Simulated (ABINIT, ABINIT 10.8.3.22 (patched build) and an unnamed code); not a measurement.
# Do two plane-wave codes agree on GaP (F-43m)?

Aim: repeat a many-body step on GaP (F-43m) in a second program.

Program: ABINIT 10.8.3.22 (patched build) and the unnamed code. Level of theory: PBE and many-body steps on it, plane waves. Results are calculated unless marked as measured.

## 1. Set-up

It takes space group F-43m (No. 216, cubic). Conventional cell: a = 5.450 Å, b = 5.450 Å, c = 5.450 Å, α = 90.00°, β = 90.00°, γ = 90.00°. Nearest to Ga lie 4 P at 2.36 Å. P has 4 Ga at 2.36 Å nearest. Farther neighbours are not listed.

The cell and positions come from the Crystallography Open Database and are kept as given unless a step says otherwise.

## 2. Empty states on the mesh, 4×4×4 mesh, 110 bands

This step: ABINIT 10.8.3.22 (patched build); DFT, PBE, plane waves, norm-conserving pseudopotentials.

The sums over transitions need many empty states on a uniform mesh; this step solves for them.

The input, run.abi:

```
acell 3*1.0 Angstrom
rprim 
  0.000000000000 2.725250000000 2.725250000000
  2.725250000000 0.000000000000 2.725250000000
  2.725250000000 2.725250000000 0.000000000000
ntypat 2
znucl 31 15
natom 2
typat 1 2
xred 
  0.000000000000 0.000000000000 0.000000000000
  0.250000000000 0.250000000000 0.250000000000
pp_dirpath "pseudos"
pseudos "Ga.upf, P.upf"
ecut 36
ngkpt 4 4 4
nshiftk 1
shiftk 0 0 0
kptopt 1
chksymbreak 0
iscf -2
irdden 1
istwfk *1
nband 110
nbdbuf 10
tolwfr 1e-09
nstep 60
prtvol 0
indata_prefix "in"
outdata_prefix "out"
tmpdata_prefix "tmp"
```

Command:

```console
abinit run.abi > log
```

Numbers of over 12 decimals in the logs are rounded to 6 here.

Log:

```text
.Version 10.8.3.22 of ABINIT. v10.8.2 released Aug 2026.

 Symmetries : space group F-4 3 m (#216); Bravais cF (face-center cubic)
[... echo of the input left out ...]
== DATASET  1 ==================================================================
-   mpi_nproc: 1, omp_nthreads: -1 (-1 if OMP is not activated)

--- !DatasetInfo
iteration_state: {dtset: 1, }
dimensions: {natom: 2, nkpt: 8, mband: 110, nsppol: 1, nspinor: 1, nspden: 1, mpw: 2832, }
cutoff_energies: {ecut:  36.0, pawecutdg:  -1.0, }
[...]
3.27669    3.30786    3.36472    3.36472    3.36472    3.40183    3.40183    3.41533
   3.41533    3.41533    3.47421    3.47421    3.47421    3.52335    3.52335    3.52335
   3.57875    3.58036    3.58043    3.58131    3.58963    3.61646
 prteigrs : prtvol=0 or 1, do not print more k-points.

== END DATASET(S) ==============================================================
================================================================================

 -outvars: echo values of variables after computation  --------
            nband         110
             nkpt           8
          spgroup         216
 [... the other variables as echoed above ...]

 Calculation completed.
```

The job ended after 65 s (1 MPI rank of Arm Neoverse V1, shared host; peak memory 0.1 GiB).

Numbers from this step:

- gap: 1.653 eV
- k of the valence top: 0, 0, 0
- k of the conduction bottom: 0.5, 0.5, 0
- least direct gap: 1.817 eV
- k points computed: 8
- lowest point of the top converged band, above the valence top: 88.9157 eV

On this mesh the gap is 1.653 eV.

The density comes from a self-consistent run that is not shown.

## 3. Screening, 4×4×4 mesh, 46 bands, screening to 114.3 eV

The RPA dielectric matrix is built and inverted for each q.

This step: RPA screening on PBE, plane waves, norm-conserving pseudopotentials.

run.abi, as its differences from that of step 2:

```diff
@@ -20,10 +20,11 @@
 chksymbreak 0
-iscf -2
-irdden 1
 istwfk *1
-nband 110
-nbdbuf 10
-tolwfr 1e-09
-nstep 60
-prtvol 0
+occopt 1
+irdwfk 1
+optdriver 3
+nband 46
+ecuteps 4.2
+inclvkb 2
+awtr 1
+symchi 1
 indata_prefix "in"
```

Command:

```console
abinit run.abi > log
```

Log:

```text
.Version 10.8.3.22 of ABINIT. v10.8.2 released Aug 2026.

 Symmetries : space group F-4 3 m (#216); Bravais cF (face-center cubic)
[... echo of the input left out ...]
== DATASET  1 ==================================================================
-   mpi_nproc: 1, omp_nthreads: -1 (-1 if OMP is not activated)

--- !DatasetInfo
iteration_state: {dtset: 1, }
dimensions: {natom: 2, nkpt: 8, mband: 46, nsppol: 1, nspinor: 1, nspden: 1, mpw: 2832, }
cutoff_energies: {ecut:  36.0, pawecutdg:  -1.0, }
electrons: {nelect:   1.80000000E+01, charge:   0.00000000E+00, occopt:   1.00000000E+00, tsmear:   1.00000000E-02, }

 SCREENING: Calculation of the susceptibility and dielectric matrices

 Based on a program developped by R.W. Godby, V. Olevano, G. Onida, and L. Reining.
 Incorporated in ABINIT by V. Olevano, G.-M. Rignanese, and M. Torrent.
.Using double precision arithmetic ; gwpc =  8

[... cell and pseudopotentials left out ...]
--------------------------------------------------------------------------------

 ==== K-mesh for the wavefunctions ====
 Number of points in the irreducible wedge :     8
[... list of points left out ...]
 Together with 24 symmetry operations and time-reversal symmetry
 yields    64 points in the full Brillouin Zone.

 ==== Q-mesh for the screening function ====
 Number of points in the irreducible wedge :     8
[... list of points left out ...]
 Together with 24 symmetry operations and time-reversal symmetry
 yields    64 points in the full Brillouin Zone.

 setmesh: FFT mesh size selected  =    25x   25x   25
          total number of points  =        15625

 vcoul_init : cutoff-mode = AUXILIARY_FUNCTION
 q-points for optical limit:   1
     1)      0.000010    0.000020    0.000030

- screening: taking advantage of time-reversal symmetry
- Maximum band index for partially occupied states nbvw = 9
- Remaining bands to be divided among processors   nbcw = 37
- Number of bands treated by each node ~37

 Number of electrons calculated from density =   18.0000; Expected =   18.0000
 average of density, n =  0.065891
 r_s =    1.5359
 omega_plasma =   24.7610 [eV]

 calculating chi0 at frequencies [eV] :
  1    0.000000E+00    0.000000E+00
  2    0.000000E+00    2.476105E+01

--------------------------------------------------------------------------------
  q-point number  1        q = ( 0.000000, 0.000000, 0.000000) [r.l.u.]
--------------------------------------------------------------------------------
[... chi0 elements left out ...]
 For q-point:  0.000010 0.000020 0.000030
  dielectric constant =  17.9799
  dielectric constant without local fields =  19.5542

  Average fulfillment of the sum rule on Im[epsilon] for q-point    1 :     42.67  [%]
[... wings left out ...]
  q-point number  2        q = ( 0.250000, 0.000000, 0.000000) [r.l.u.]
--------------------------------------------------------------------------------
[... chi0 elements left out ...]
  Average fulfillment of the sum rule on Im[epsilon] for q-point    2 :     54.72  [%]

 [... 6 further q-points ...]
```

The job ended after 18 s (1 MPI rank; peak memory 0.17 GiB).

Numbers from this step:

* ε∞ with local fields, on this mesh, along the program's q direction: 17.98
* the same without local fields: 19.55
* plasma frequency: 24.76 eV
* plane waves in the screening matrix: 113

Local fields lower ε∞ by 8 %. On a Γ-centred mesh this coarse the value itself is usually too large, while a short band sum pulls it down.

## 4. ABINIT, norm-conserving, Godby-Needs plasmon pole

The self-energy is evaluated for the states that the input lists, and the levels follow from it, in one-shot runs by the linearised quasiparticle equation.

This step: G0W0 on PBE, plane waves, norm-conserving pseudopotentials.

run.abi, as its differences from that of step 3:

```diff
@@ -23,8 +23,17 @@
 irdwfk 1
-optdriver 3
+optdriver 4
 nband 46
+gwcalctyp 0
+ecutsigx 36
+symsigma 1
+nkptgw 2
+kptgw 
+  0.0000000000 0.0000000000 0.0000000000
+  0.5000000000 0.5000000000 0.0000000000
+bdgw 
+  7 13
+  8 11
 ecuteps 4.2
-inclvkb 2
-awtr 1
-symchi 1
+irdscr 1
+ppmodel 1
 indata_prefix "in"
```

Command:

```console
abinit run.abi > log
```

Log:

```text
.Version 10.8.3.22 of ABINIT. v10.8.2 released Aug 2026.

 Symmetries : space group F-4 3 m (#216); Bravais cF (face-center cubic)
[... echo of the input left out ...]
== DATASET  1 ==================================================================
-   mpi_nproc: 1, omp_nthreads: -1 (-1 if OMP is not activated)

--- !DatasetInfo
iteration_state: {dtset: 1, }
dimensions: {natom: 2, nkpt: 8, mband: 46, nsppol: 1, nspinor: 1, nspden: 1, mpw: 2832, }
cutoff_energies: {ecut:  36.0, pawecutdg:  -1.0, }
electrons: {nelect:   1.80000000E+01, charge:   0.00000000E+00, occopt:   1.00000000E+00, tsmear:   1.00000000E-02, }

 SIGMA: Calculation of the GW corrections

 Based on a program developped by R.W. Godby, V. Olevano, G. Onida, and L. Reining.
 Incorporated in ABINIT by V. Olevano, G.-M. Rignanese, and M. Torrent.
.Using double precision arithmetic ; gwpc =  8

[... cell and pseudopotentials left out ...]
--------------------------------------------------------------------------------

 ==== K-mesh for the wavefunctions ====
 Number of points in the irreducible wedge :     8
[... list of points left out ...]
 Together with 24 symmetry operations and time-reversal symmetry
 yields    64 points in the full Brillouin Zone.

 ==== Q-mesh for screening function ====
 Number of points in the irreducible wedge :     8
[... list of points left out ...]
 Together with 24 symmetry operations and time-reversal symmetry
 yields    64 points in the full Brillouin Zone.

 vcoul_init : cutoff-mode = AUXILIARY_FUNCTION
 q-points for optical limit:   1
     1)      0.000010    0.000020    0.000030
 setmesh: FFT mesh size selected  =    40x   40x   40
          total number of points  =        64000

 Number of electrons calculated from density =   18.0000; Expected =   18.0000
 average of density, n =  0.065891
 r_s =    1.5359
 omega_plasma =   24.7610 [eV]

 === KS Band Gaps ===
  >>>> For spin  1
   Minimum direct gap =   1.8169 [eV], located at k-point      :   0.0000  0.0000  0.0000
   Fundamental gap    =   1.6526 [eV], Top of valence bands at :   0.0000  0.0000  0.0000
                                       Bottom of conduction at :   0.5000  0.5000  0.0000
 SIGMA fundamental parameters:
 PLASMON POLE MODEL  1
 number of plane-waves for SigmaX                 2741
 number of plane-waves for SigmaC and W            113
 number of plane-waves for wavefunctions          2741
 number of bands                                    46
 number of independent spin polarizations            1
 number of spinorial components                      1
 number of k-points in IBZ                           8
 number of q-points in IBZ                           8
 number of symmetry operations                      24
 number of k-points in BZ                           64
 number of q-points in BZ                           64
 number of frequencies for dSigma/dE                 9
 frequency step for dSigma/dE [eV]                0.25
 number of omega for Sigma on real axis              0
 max omega for Sigma on real axis  [eV]           0.00
 zcut for avoiding poles [eV]                     0.10

 EPSILON^-1 parameters (SCR file):
 dimension of the eps^-1 matrix on file            113
 dimension of the eps^-1 matrix used               113
 number of plane-waves for wavefunctions          2741
 number of bands                                    46
 number of q-points in IBZ                           8
 number of frequencies                               2
 number of real frequencies                          1
 number of imag frequencies                          1

 matrix elements of self-energy operator (all in [eV])

 Perturbative Calculation

--- !SelfEnergy_ee
iteration_state: {dtset: 1, }
kpoint     : [   0.000,    0.000,    0.000, ]
spin       : 1
KS_gap     :    1.817
QP_gap     :    2.366
Delta_QP_KS:    0.549
data: !SigmaeeData |
     Band     E0 <VxcDFT>   SigX SigC(E0)      Z dSigC/dE  Sig(E)    E-E0       E
        7   4.357 -12.838 -14.651   1.597   0.783  -0.278 -13.007  -0.169   4.188
        8   4.357 -12.838 -14.651   1.597   0.783  -0.278 -13.007  -0.169   4.188
        9   4.357 -12.838 -14.651   1.597   0.783  -0.278 -13.007  -0.169   4.188
       10   6.174 -12.306  -7.906  -3.918   0.788  -0.269 -11.925   0.380   6.554
       11   8.244 -10.862  -6.778  -3.807   0.794  -0.260 -10.642   0.220   8.464
       12   8.244 -10.862  -6.778  -3.807   0.794  -0.260 -10.642   0.220   8.464
       13   8.244 -10.862  -6.778  -3.807   0.794  -0.260 -10.642   0.220   8.464

--- !SelfEnergy_ee
iteration_state: {dtset: 1, }
kpoint     : [   0.500,    0.500,    0.000, ]
spin       : 1
KS_gap     :    4.335
QP_gap     :    5.093
Delta_QP_KS:    0.758
data: !SigmaeeData |
     Band     E0 <VxcDFT>   SigX SigC(E0)      Z dSigC/dE  Sig(E)    E-E0       E
        8   1.674 -11.507 -14.675   2.436   0.772  -0.295 -12.072  -0.565   1.109
        9   1.674 -11.507 -14.675   2.436   0.772  -0.295 -12.072  -0.565   1.109
       10   6.010  -9.355  -5.501  -3.615   0.807  -0.239  -9.162   0.193   6.203
       11   6.179 -10.511  -6.390  -3.667   0.800  -0.250 -10.147   0.363   6.543

== END DATASET(S) ==============================================================
================================================================================

 -outvars: echo values of variables after computation  --------
           etotal      0.0000000000E+00
            nband          46
             nkpt           8
          spgroup         216
 [... the other variables as echoed above ...]

 Calculation completed.
```

The job ended after 6.8 s (1 MPI rank; peak memory 0.18 GiB).

This step gave:

* G0W0 gap on the points computed: 2.015 eV
* starting gap on the mesh: 1.653 eV
* k of the valence top: 0, 0, 0
* k of the conduction bottom: 0.5, 0.5, 0
* Z at the valence top: 0.783
* Z at the conduction bottom: 0.807
* least direct G0W0 gap on the computed points: 2.366 eV

The gap on the mesh goes from 1.65 eV to 2.02 eV, a correction of +0.36 eV.

## 5. Screening, 4×4×4 mesh, 46 bands, screening to 114.3 eV

This step: RPA screening on PBE, plane waves, norm-conserving pseudopotentials.

run.abi, as its differences from that of step 4:

```diff
@@ -23,17 +23,14 @@
 irdwfk 1
-optdriver 4
+optdriver 3
 nband 46
-gwcalctyp 0
-ecutsigx 36
-symsigma 1
-nkptgw 2
-kptgw 
-  0.0000000000 0.0000000000 0.0000000000
-  0.5000000000 0.5000000000 0.0000000000
-bdgw 
-  7 13
-  8 11
 ecuteps 4.2
-irdscr 1
-ppmodel 1
+inclvkb 2
+awtr 1
+symchi 1
+gwcalctyp 2
+nfreqre 16
+freqremax 40 eV
+nfreqim 8
+spmeth 1
+nomegasf 120
 indata_prefix "in"
```

Command:

```console
abinit run.abi > log
```

Log:

```text
.Version 10.8.3.22 of ABINIT. v10.8.2 released Aug 2026.

 Symmetries : space group F-4 3 m (#216); Bravais cF (face-center cubic)
[... echo of the input left out ...]
== DATASET  1 ==================================================================
-   mpi_nproc: 1, omp_nthreads: -1 (-1 if OMP is not activated)

--- !DatasetInfo
iteration_state: {dtset: 1, }
dimensions: {natom: 2, nkpt: 8, mband: 46, nsppol: 1, nspinor: 1, nspden: 1, mpw: 2832, }
cutoff_energies: {ecut:  36.0, pawecutdg:  -1.0, }
electrons: {nelect:   1.80000000E+01, charge:   0.00000000E+00, occopt:   1.00000000E+00, tsmear:   1.00000000E-02, }

 SCREENING: Calculation of the susceptibility and dielectric matrices

 Based on a program developped by R.W. Godby, V. Olevano, G. Onida, and L. Reining.
 Incorporated in ABINIT by V. Olevano, G.-M. Rignanese, and M. Torrent.
.Using double precision arithmetic ; gwpc =  8

[... cell and pseudopotentials left out ...]
--------------------------------------------------------------------------------

 ==== K-mesh for the wavefunctions ====
 Number of points in the irreducible wedge :     8
[... list of points left out ...]
 Together with 24 symmetry operations and time-reversal symmetry
 yields    64 points in the full Brillouin Zone.

 ==== Q-mesh for the screening function ====
 Number of points in the irreducible wedge :     8
[... list of points left out ...]
 Together with 24 symmetry operations and time-reversal symmetry
 yields    64 points in the full Brillouin Zone.

 setmesh: FFT mesh size selected  =    25x   25x   25
          total number of points  =        15625

 vcoul_init : cutoff-mode = AUXILIARY_FUNCTION
 q-points for optical limit:   1
     1)      0.000010    0.000020    0.000030

- screening: taking advantage of time-reversal symmetry
- Maximum band index for partially occupied states nbvw = 9
- Remaining bands to be divided among processors   nbcw = 37
- Number of bands treated by each node ~37

 Number of electrons calculated from density =   18.0000; Expected =   18.0000
 average of density, n =  0.065891
 r_s =    1.5359
 omega_plasma =   24.7610 [eV]

 calculating chi0 at frequencies [eV] :
  1    0.000000E+00    0.000000E+00
  2    2.666667E+00    0.000000E+00
  3    5.333333E+00    0.000000E+00
[...]
23    0.000000E+00    6.306208E+01
 24    0.000000E+00    8.879210E+01

--------------------------------------------------------------------------------
  q-point number  1        q = ( 0.000000, 0.000000, 0.000000) [r.l.u.]
--------------------------------------------------------------------------------
[... chi0 elements left out ...]
  [... further frequencies ...]

 No. of calculated frequencies >  15, stop printing
 For q-point:  0.000010 0.000020 0.000030
  dielectric constant =  18.1073
  dielectric constant without local fields =  19.6957

  Average fulfillment of the sum rule on Im[epsilon] for q-point    1 :     42.67  [%]
[... wings left out ...]
  q-point number  2        q = ( 0.250000, 0.000000, 0.000000) [r.l.u.]
--------------------------------------------------------------------------------
[... chi0 elements left out ...]
  [... further frequencies ...]

 No. of calculated frequencies >  15, stop printing
  Average fulfillment of the sum rule on Im[epsilon] for q-point    2 :     54.72  [%]

 [... 6 further q-points ...]
```

Wall time 24 s (1 MPI rank); peak memory 0.2 GiB.

This step gave:

```
ε∞ with local fields, on this mesh, along the program's q direction : 18.11
the same without local fields                                       : 19.70
plasma frequency                                                    : 24.76 eV
plane waves in the screening matrix                                 : 113
```

[end of part 1 of 2]

[Paths, hosts, dates, memory and timing lines, banners, echoed tables and standing remarks are left out of the program output.]

[Logs are printed without paths, hosts, clocks, repeated set-up lines and the standing remarks that a program may print on its own settings, such as how far it seeks lower states.]

[Runs of the session that timed out or met a known fault of the program may be left out.]

[Hosts, paths, dates, database ids (printed as entryN), source tags and the programs' standing remarks are cut or masked in the printed files.]

[G0W0 gaps are taken among the corrected bands and points alone; a level outside them can change the order at an edge.]

[Where the unnamed code stands beside ABINIT at settings called matched, ABINIT's density can come from a denser mesh and the files from another edition; pairs whose starting gaps differed by over 0.03 eV were left out, so agreement reads better than it is.]
